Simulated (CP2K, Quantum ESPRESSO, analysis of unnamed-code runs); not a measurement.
**Levels of Ba_Br (site 1) in BaBr2 (Pnma), rung by rung (CP2K)**

Question: at which Fermi levels does Ba_Br (site 1) in BaBr2 (Pnma) change its charge, and how much of the answer depends on the basis and the functional? The model is a cell of 72 host atoms with 1 Br taken out and 1 Ba put in.

Main program and level: CP2K 2026.2; CP2K Gaussian and plane waves DFT, PBEsol, SR-DZVP basis, GTH potentials; charged supercells in a uniform background, point-charge correction with alignment at far sites; the defect is named by its starting site, which the atom put in leaves on relaxing, at some charges or all; energies and band edges count from a defect-free reference that was run again at each level.

## Step 1: Set-up

The cell holds 72 atoms: 25 Ba and 47 Br. Its edges and angles: a = 16.676 Å, b = 15.041 Å, c = 10.043 Å, α = 90.0°, β = 90.0°, γ = 90.0°. It derives from BaBr2 (space group Pnma). Nearest the centre at fractional (0.570, 0.417, 0.571): Ba60 at 0.00 Å, Ba49 at 3.23 Å, Ba52 at 3.23 Å, Ba40 at 3.23 Å, Ba15 at 3.28 Å, Br11 at 3.70 Å, Br23 at 3.71 Å, Br18 at 3.83 Å.

The host's dielectric constants go in as inputs: (3.82, 3.84, 3.87) for the electrons alone, (11.06, 9.96, 11.15) with the ions, from a response run on this crystal (DFPT, PBEsol, Quantum ESPRESSO) at that run's own cell.

The cell's shortest repeat is 10.0 Å.

The lattice is that of the generated start and is not relaxed at this level, so the cell is under some stress. The defect cells started from host positions that belonged to a slightly different cell and were relaxed from there (far atoms can keep part of that offset, which is not corrected); the defect-free reference was therefore run again, with its atoms relaxed in this cell from the symmetric sites after random displacements of about 0.02 Å, and all energies, band edges, site potentials and the largest displacements by state count from it. The distances above are those of the first positions.

## Step 2: Band edges

Levels are counted from the valence top, which comes from the defect-free supercell, zone centre alone; the energy of the host comes from the defect-free supercell at the defects' own k-points, so that the host's part of the sampling error cancels.

The reference run again (same program, basis, grids and k-point as the defect cells; input and log not shown here) gives a total energy of -34241.389 eV, 0.326 eV below the mismatched cell, a highest filled level at 2.371 eV and a lowest empty one at 6.775 eV on its own zero.

The gap at this level is 4.40 eV. The plane-wave run of the sampling test gives 4.19 eV with the same functional, on its own k-points and positions; whether basis, potentials, k-points or positions make the difference was not traced.

Test of the sampling: at the zone centre alone the host's energy lies 4 meV an atom above its value on a dense mesh of the primitive cell, both taken in plane waves, close enough for the relaxations.

## Step 3: Relaxing each charge state

Each state starts from the atoms near the defect displaced at random, so that no symmetry of the ideal site is imposed. An odd electron count needs spin polarisation, and the total moment is held fixed to keep the state apart from its neighbours in spin. Charge +3 is shown in full.

defect.inp reads:

```
&GLOBAL
  PROJECT defect
  RUN_TYPE GEO_OPT
  PRINT_LEVEL LOW
&END GLOBAL
&FORCE_EVAL
  METHOD QS
  &DFT
    BASIS_SET_FILE_NAME BASIS_MOLOPT
    POTENTIAL_FILE_NAME GTH_POTENTIALS
    CHARGE 3
    &MGRID
      CUTOFF 500
      REL_CUTOFF 45
      NGRIDS 5
    &END MGRID
    &QS
      METHOD GPW
      EPS_DEFAULT 1.0E-10
      EXTRAPOLATION USE_PREV_P
    &END QS
    &SCF
      SCF_GUESS ATOMIC
      EPS_SCF 1.0E-5
      MAX_SCF 150
      ADDED_MOS 16
      CHOLESKY OFF
      EPS_EIGVAL 1.0E-7
      &DIAGONALIZATION ON
        ALGORITHM STANDARD
      &END DIAGONALIZATION
      &MIXING ON
        METHOD BROYDEN_MIXING
        ALPHA 0.4
        BETA 1.5
        NBUFFER 8
      &END MIXING
      &SMEAR ON
        METHOD FERMI_DIRAC
        ELECTRONIC_TEMPERATURE [K] 116.045
      &END SMEAR
    &END SCF
    &XC
      &XC_FUNCTIONAL
        &GGA_X_PBE_SOL
        &END GGA_X_PBE_SOL
        &GGA_C_PBE_SOL
        &END GGA_C_PBE_SOL
      &END XC_FUNCTIONAL
    &END XC
    &PRINT
      &KPOINTS ON
      &END KPOINTS
      &MULLIKEN ON
        &EACH
          QS_SCF 0
          GEO_OPT 0
          CELL_OPT 0
          MD 0
        &END EACH
        ADD_LAST NUMERIC
      &END MULLIKEN
      &MO ON
        ENERGIES T
        OCCUPATION_NUMBERS T
        &EACH
          QS_SCF 0
          GEO_OPT 0
          CELL_OPT 0
          MD 0
        &END EACH
        ADD_LAST NUMERIC
      &END MO
      &E_DENSITY_CUBE ON
        STRIDE 2 2 2
        &EACH
          QS_SCF 0
          GEO_OPT 0
          CELL_OPT 0
          MD 0
        &END EACH
        ADD_LAST NUMERIC
      &END E_DENSITY_CUBE
      &V_HARTREE_CUBE ON
        STRIDE 2 2 2
        &EACH
          QS_SCF 0
          GEO_OPT 0
          CELL_OPT 0
          MD 0
        &END EACH
        ADD_LAST NUMERIC
      &END V_HARTREE_CUBE
    &END PRINT
  &END DFT
  &SUBSYS
    &CELL
      A 16.6756332000 0.0000000000 0.0000000000
      B 0.0000000000 15.0409719000 0.0000000000
      C 0.0000000000 0.0000000000 10.0433681000
      PERIODIC XYZ
    &END CELL
    &COORD
      Ba  2.1100118778 1.2998526444 8.8382022861
      Ba  6.2760018778 3.7815026444 1.2118252861
      Ba  6.2576548778 1.2967506444 6.1618182861
      Ba  2.1324358778 3.7914226444 3.8870572861
      Br  0.2566738778 1.2935976444 1.7369052861
      Br  8.1425759737 3.7769157171 8.3603268499
      Br  4.4005778778 1.2991276444 3.3547402861
      Br  3.9847338778 3.7874516444 6.6946542861
      Br  3.0177678778 3.7845856444 0.7829812861
      Br  5.3677638778 1.2983026444 9.2658552861
      Br  7.1810946648 3.8290361492 4.3330125235
      Br  1.2185238778 1.3025366444 5.7380172861
      Ba  2.1179018778 6.2773966444 8.8436042861
      Ba  6.2892828778 8.7621726444 1.1907962861
      Ba  6.2459299965 6.2283483659 6.1485503175
      Ba  2.1379988778 8.7668226444 3.8798632861
      Br  0.2692388778 6.2788976444 1.7408912861
      Br  8.1671069583 8.7425691426 8.2712731212
      Br  4.4055028778 6.2682076444 3.3495952861
      Br  3.9846818778 8.7633616444 6.6911222861
      Br  3.0320258778 8.7660656444 0.7775622861
      Br  5.3709248778 6.2698066444 9.2627532861
      Br  7.2050114395 8.7697132406 4.3151230855
      Br  1.2282458778 6.2830006444 5.7414852861
      Ba  2.1120308778 11.2536256444 8.8430372861
      Ba  6.2719558778 13.7381286444 1.2012322861
      Ba  6.2509998778 11.2532196444 6.1523082861
      Ba  2.1216228778 13.7450016444 3.8799882861
      Br  0.2608778778 11.2574786444 1.7356182861
      Br  8.1242848778 13.7408656444 8.3087662861
      Br  4.4005168778 11.2608346444 3.3432672861
      Br  3.9817698778 13.7498996444 6.6903362861
      Br  3.0159738778 13.7438856444 0.7772882861
      Br  5.3686018778 11.2513816444 9.2580502861
      Br  7.1614218778 13.7424686444 4.3022272861
      Br  1.2263938778 11.2538216444 5.7390952861
      Ba  10.3955128778 1.2953406444 8.8439532861
      Ba  14.5684058778 3.7911436444 1.2046172861
      Ba  14.5376228778 1.3008336444 6.1645712861
      Ba  10.4339260629 3.7774866492 3.8317536337
      Br  8.5425608778 1.2931036444 1.7340172861
      Br  16.4168008778 3.7931236444 8.3072912861
      Br  12.6907238778 1.2946256444 3.3559002861
      Br  12.3127548105 3.7656340826 6.6862100201
      Br  11.3148018778 3.7851766444 0.7794392861
      Br  13.6499608778 1.3028536444 9.2659982861
      Br  15.4532778778 3.7923156444 4.3070462861
      Br  9.5137078778 1.3014526444 5.7380402861
      Ba  10.3756204176 6.3084204366 8.8514209453
      Ba  14.5595038778 8.7655766444 1.2079992861
      Ba  14.5477488778 6.2837886444 6.1616152861
      Ba  10.3747297139 8.7604939757 3.8517448434
      Br  8.5318766742 6.2686352313 1.7764115540
      Br  16.4154308778 8.7660346444 8.3183312861
      Br  12.6920751741 6.2825089570 3.2958030610
      Br  12.2937507434 8.8091441035 6.7025266974
      Br  11.3073828778 8.7630526444 0.7739292861
      Br  13.6579608778 6.2775296444 9.2632612861
      Br  15.4583218778 8.7712866444 4.3068212861
      Ba  9.4666711563 6.2975267721 5.7422988528
      Ba  10.4026938778 11.2542116444 8.8323282861
      Ba  14.5564518778 13.7447226444 1.2028462861
      Ba  14.5423968778 11.2558866444 6.1682742861
      Ba  10.4149618778 13.7405496444 3.8857082861
      Br  8.5470608778 11.2486156444 1.7268642861
      Br  16.4093198778 13.7441166444 8.3110392861
      Br  12.6899878778 11.2489506444 3.3551172861
      Br  12.2609968778 13.7380926444 6.7016952861
      Br  11.3028938778 13.7386246444 0.7841002861
      Br  13.6553028778 11.2544956444 9.2690902861
      Br  15.4427558778 13.7415366444 4.3098052861
      Br  9.5026108778 11.2472316444 5.7320712861
    &END COORD
    &KIND Ba
      BASIS_SET DZVP-MOLOPT-SR-GTH-q10
      POTENTIAL GTH-PBE-q10
    &END KIND
    &KIND Br
      BASIS_SET DZVP-MOLOPT-SR-GTH-q7
      POTENTIAL GTH-PBE-q7
    &END KIND
    &PRINT
      &ATOMIC_COORDINATES ON
      &END ATOMIC_COORDINATES
      &CELL ON
      &END CELL
    &END PRINT
  &END SUBSYS
  &PRINT
    &FORCES ON
    &END FORCES
  &END PRINT
&END FORCE_EVAL
&MOTION
  &GEO_OPT
    OPTIMIZER BFGS
    MAX_ITER 80
    MAX_FORCE [eV*angstrom^-1] 0.04
    RMS_FORCE [eV*angstrom^-1] 0.04
    MAX_DR 5.0E-2
    RMS_DR 3.0E-2
  &END GEO_OPT
  &PRINT
    &TRAJECTORY ON
    &END TRAJECTORY
    &CELL ON
    &END CELL
    &FORCES ON
    &END FORCES
    &RESTART OFF
    &END RESTART
    &RESTART_HISTORY OFF
    &END RESTART_HISTORY
  &END PRINT
&END MOTION
```

On the command line:

```bash
OMP_NUM_THREADS=1 cp2k.psmp -i defect.inp -o defect.out
```

Numbers of over 12 decimals in the logs are rounded to 6 here.

The program printed:

```text
CP2K| version string:                                       CP2K version 2026.2
 CP2K| Input file name                                                defect.inp

[...]
GLOBAL| Basis set file name                                        BASIS_MOLOPT
 GLOBAL| Potential file name                                      GTH_POTENTIALS
[...]
GLOBAL| Project name                                                     defect
 GLOBAL| Run type                                                        GEO_OPT
[...]
GLOBAL| Total number of message passing processes                             1
 GLOBAL| Number of threads for this process                                    1
[...]
CELL| Volume [angstrom^3]:                                          2519.054792
 CELL| Vector a [angstrom]:      16.676     0.000     0.000   |a| =    16.675633
 CELL| Vector b [angstrom]:       0.000    15.041     0.000   |b| =    15.040972
 CELL| Vector c [angstrom]:       0.000     0.000    10.043   |c| =    10.043368
 CELL| Angle (b,c), alpha [degree]:                                    90.000000
 CELL| Angle (a,c), beta  [degree]:                                    90.000000
 CELL| Angle (a,b), gamma [degree]:                                    90.000000
 CELL| Numerically orthorhombic:                                             YES
 CELL| Periodicity                                                           XYZ

[...]
TOTAL NUMBERS AND MAXIMUM NUMBERS

  Total number of            - Atomic kinds:                                   2
                             - Atoms:                                         72
                             - Shell sets:                                    72
                             - Shells:                                       385
                             - Primitive Cartesian functions:                338
                             - Cartesian basis functions:                   1033
                             - Spherical basis functions:                    961

  Maximum angular momentum of- Orbital basis functions:                        2
                             - Local part of the GTH pseudopotential:          2
                             - Non-local part of the GTH pseudopotential:      4

 MODULE QUICKSTEP: ATOMIC COORDINATES IN ANGSTROM

   Atom Kind Element         X             Y             Z       Z(eff)     Mass
[... as in the input ...]

 SCF PARAMETERS         Density guess:                                    ATOMIC
                        --------------------------------------------------------
                        max_scf:                                             150
                        max_scf_history:                                       0
                        max_diis:                                              4
                        --------------------------------------------------------
                        eps_scf:                                        1.00E-05
                        eps_scf_history:                                0.00E+00
                        eps_diis:                                       1.00E-01
                        eps_eigval:                                     1.00E-07
                        --------------------------------------------------------
                        level_shift [a.u.]:                             0.000000
                        added MOs                                        16    0
                        --------------------------------------------------------
                        Mixing method:                            BROYDEN_MIXING
                                                charge density mixing in g-space
                        --------------------------------------------------------
                        Smear method:                                FERMI_DIRAC
                        Electronic temperature [K]:                        116.0
                        Electronic temperature [a.u.]:                  3.67E-04
                        Accuracy threshold:                             1.00E-10
                        --------------------------------------------------------
                        No outer SCF

 BFGS| Use rational function optimization for step estimation:                NO
 BFGS| Use model Hessian for initial guess:                                  YES
 BFGS| Restart Hessian:                                                       NO
 BFGS| Trust radius:                                                       0.472

[...]
***                     STARTING GEOMETRY OPTIMIZATION                      ***
 ***                                   BFGS                                  ***
[...]
Extrapolation method: initial_guess

 Number of electrons:                                                        576
 Number of occupied orbitals:                                                288
 Number of molecular orbitals:                                               304

 Number of orbital functions:                                                961
 Number of independent orbital functions:                                    961

 SCF WAVEFUNCTION OPTIMIZATION

  Step     Update method    Convergence         Total energy    Change
[...]
OPT| Maximum step size is converged                                         YES
 OPT|
 OPT| RMS step size                                                 0.0092998108
 OPT| Convergence limit for RMS step size                           0.0300000000
 OPT| RMS step size is converged                                             YES
 OPT|
 OPT| Maximum gradient                                              0.0006478403
 OPT| Convergence limit for maximum gradient                        0.0007778762
 OPT| Maximum gradient is converged                                          YES
 OPT|
 OPT| RMS gradient                                                  0.0002159791
 OPT| Convergence limit for RMS gradient                            0.0007778762
 OPT| RMS gradient is converged                                              YES
 OPT| **************************************************************************

[...]
***                    GEOMETRY OPTIMIZATION COMPLETED                      ***
[...]
write_final_structure: Optimization converged, writing XYZ file gladly:
  defect-FINAL-1_14.xyz

 write_final_structure: Optimization converged, writing CIF file gladly:
  defect-FINAL-1_14.cif

 write_final_structure: Done!

                    Reevaluating energy at the minimum

 Extrapolation method: previous_p

 Number of electrons:                                                        576
 Number of occupied orbitals:                                                288
 Number of molecular orbitals:                                               304

 Number of orbital functions:                                                961
 Number of independent orbital functions:                                    961

 SCF WAVEFUNCTION OPTIMIZATION

  Step     Update method    Convergence         Total energy    Change
  ------------------------------------------------------------------------------
     1 Broy./Diag. 0.40E+00     0.00003275     -1270.8769320894 -1.27E+03
     2 Broy./Diag. 0.40E+00     0.00000393     -1270.8768379862  9.41E-05

  *** SCF run converged in     2 steps ***

  Electronic density on regular grids:       -575.9999999973        0.0000000027
  Core density on regular grids:              578.9999999139       -0.0000000861
  Total charge density on r-space grids:        2.9999999166
  Total charge density g-space grids:           2.9999999166

  Overlap energy of the core charge distribution:               1.6e-13
  Self energy of the core charge distribution:              -2605.323017
  Core Hamiltonian energy:                                    543.012305
  Hartree energy:                                            1004.937171
  Exchange-correlation energy:                               -213.503297
  Electronic entropic energy:                                  -0.000000
  Fermi energy:                                                 0.233351

  Total energy:                                             -1270.876838
  Total energy (extrapolated to T->0):                      -1270.876838

 MO| EIGENVALUES AND OCCUPATION NUMBERS
 MO|
 MO|  Index      Eigenvalue [a.u.]        Eigenvalue [eV]             Occupation
 [... lower levels ...]
 MO|    279               0.086566               2.355575               2.000000
 MO|    280               0.086724               2.359872               2.000000
 MO|    281               0.087306               2.375709               2.000000
 MO|    282               0.088407               2.405664               2.000000
 MO|    283               0.090649               2.466682               2.000000
 MO|    284               0.091237               2.482678               2.000000
 MO|    285               0.091382               2.486629               2.000000
 MO|    286               0.092922               2.528540               2.000000
 MO|    287               0.094408               2.568976               2.000000
 MO|    288               0.095470               2.597880               2.000000
[...]
MO|    300               0.288863               7.860356               0.000000
 MO|    301               0.289709               7.883380               0.000000
 MO|    302               0.290749               7.911687               0.000000
 MO|    303               0.291333               7.927565               0.000000
 MO|    304               0.292959               7.971819               0.000000
 MO| Sum:                                                             576.000000
 MO| E(Fermi):            0.233351 a.u.          6.349806 eV
 MO| Band gap:            0.149378 a.u.          4.064795 eV

 The electron density is written in Cube    file format to the file:

 defect-ELECTRON_DENSITY-1_14.cube

 !-----------------------------------------------------------------------------!
                     Mulliken Population Analysis

 #  Atom  Element  Kind  Atomic population                           Net charge
       1     Ba       1          8.743131                              1.256869
       2     Ba       1          8.731159                              1.268841
       3     Ba       1          8.731150                              1.268850
       4     Ba       1          8.757513                              1.242487
       5     Br       2          7.595336                             -0.595336
       6     Br       2          7.567034                             -0.567034
       7     Br       2          7.595398                             -0.595398
       8     Br       2          7.588119                             -0.588119
       9     Br       2          7.598182                             -0.598182
      10     Br       2          7.597645                             -0.597645
[...]
68     Br       2          7.594668                             -0.594668
      69     Br       2          7.593326                             -0.593326
      70     Br       2          7.602513                             -0.602513
      71     Br       2          7.592831                             -0.592831
      72     Br       2          7.599173                             -0.599173
 # Total charge                            576.000000                  3.000000

 !-----------------------------------------------------------------------------!

 ENERGY| Total FORCE_EVAL ( QS ) energy [hartree]          -1270.876838
```

It took 31 min on 1 thread of Arm Neoverse V2, shared host; peak memory 4.4 GiB.

The trajectory file begins after the first move, so step 0 below is not the start; the moves count from the displaced start. The last entry is the final structure solved once more.

[end of part 1 of 2]

[Logs are printed without paths, hosts, clocks, repeated set-up lines and the standing remarks that a program may print on its own settings, such as how far it seeks lower states.]

[Hosts, paths, dates, database ids (printed as entryN), source tags and the programs' standing remarks are cut or masked in the printed files.]

[For some hosts the program warned that the k-mesh of the response run may be too coarse for force constants and the static dielectric constant; such warnings are not shown here.]

[Charge tables in the logs are Mulliken or Hirshfeld populations, whose sizes and signs can differ; where basis functions stand at a vacancy, SIESTA counts their charge against the missing atom's valence.]

[In relaxation paths of CP2K, step 0 can be the structure after the first move, since the trajectory file begins there, and the last row can be the final structure solved once more.]

[This study's Quantum ESPRESSO runs used version 7.5.]
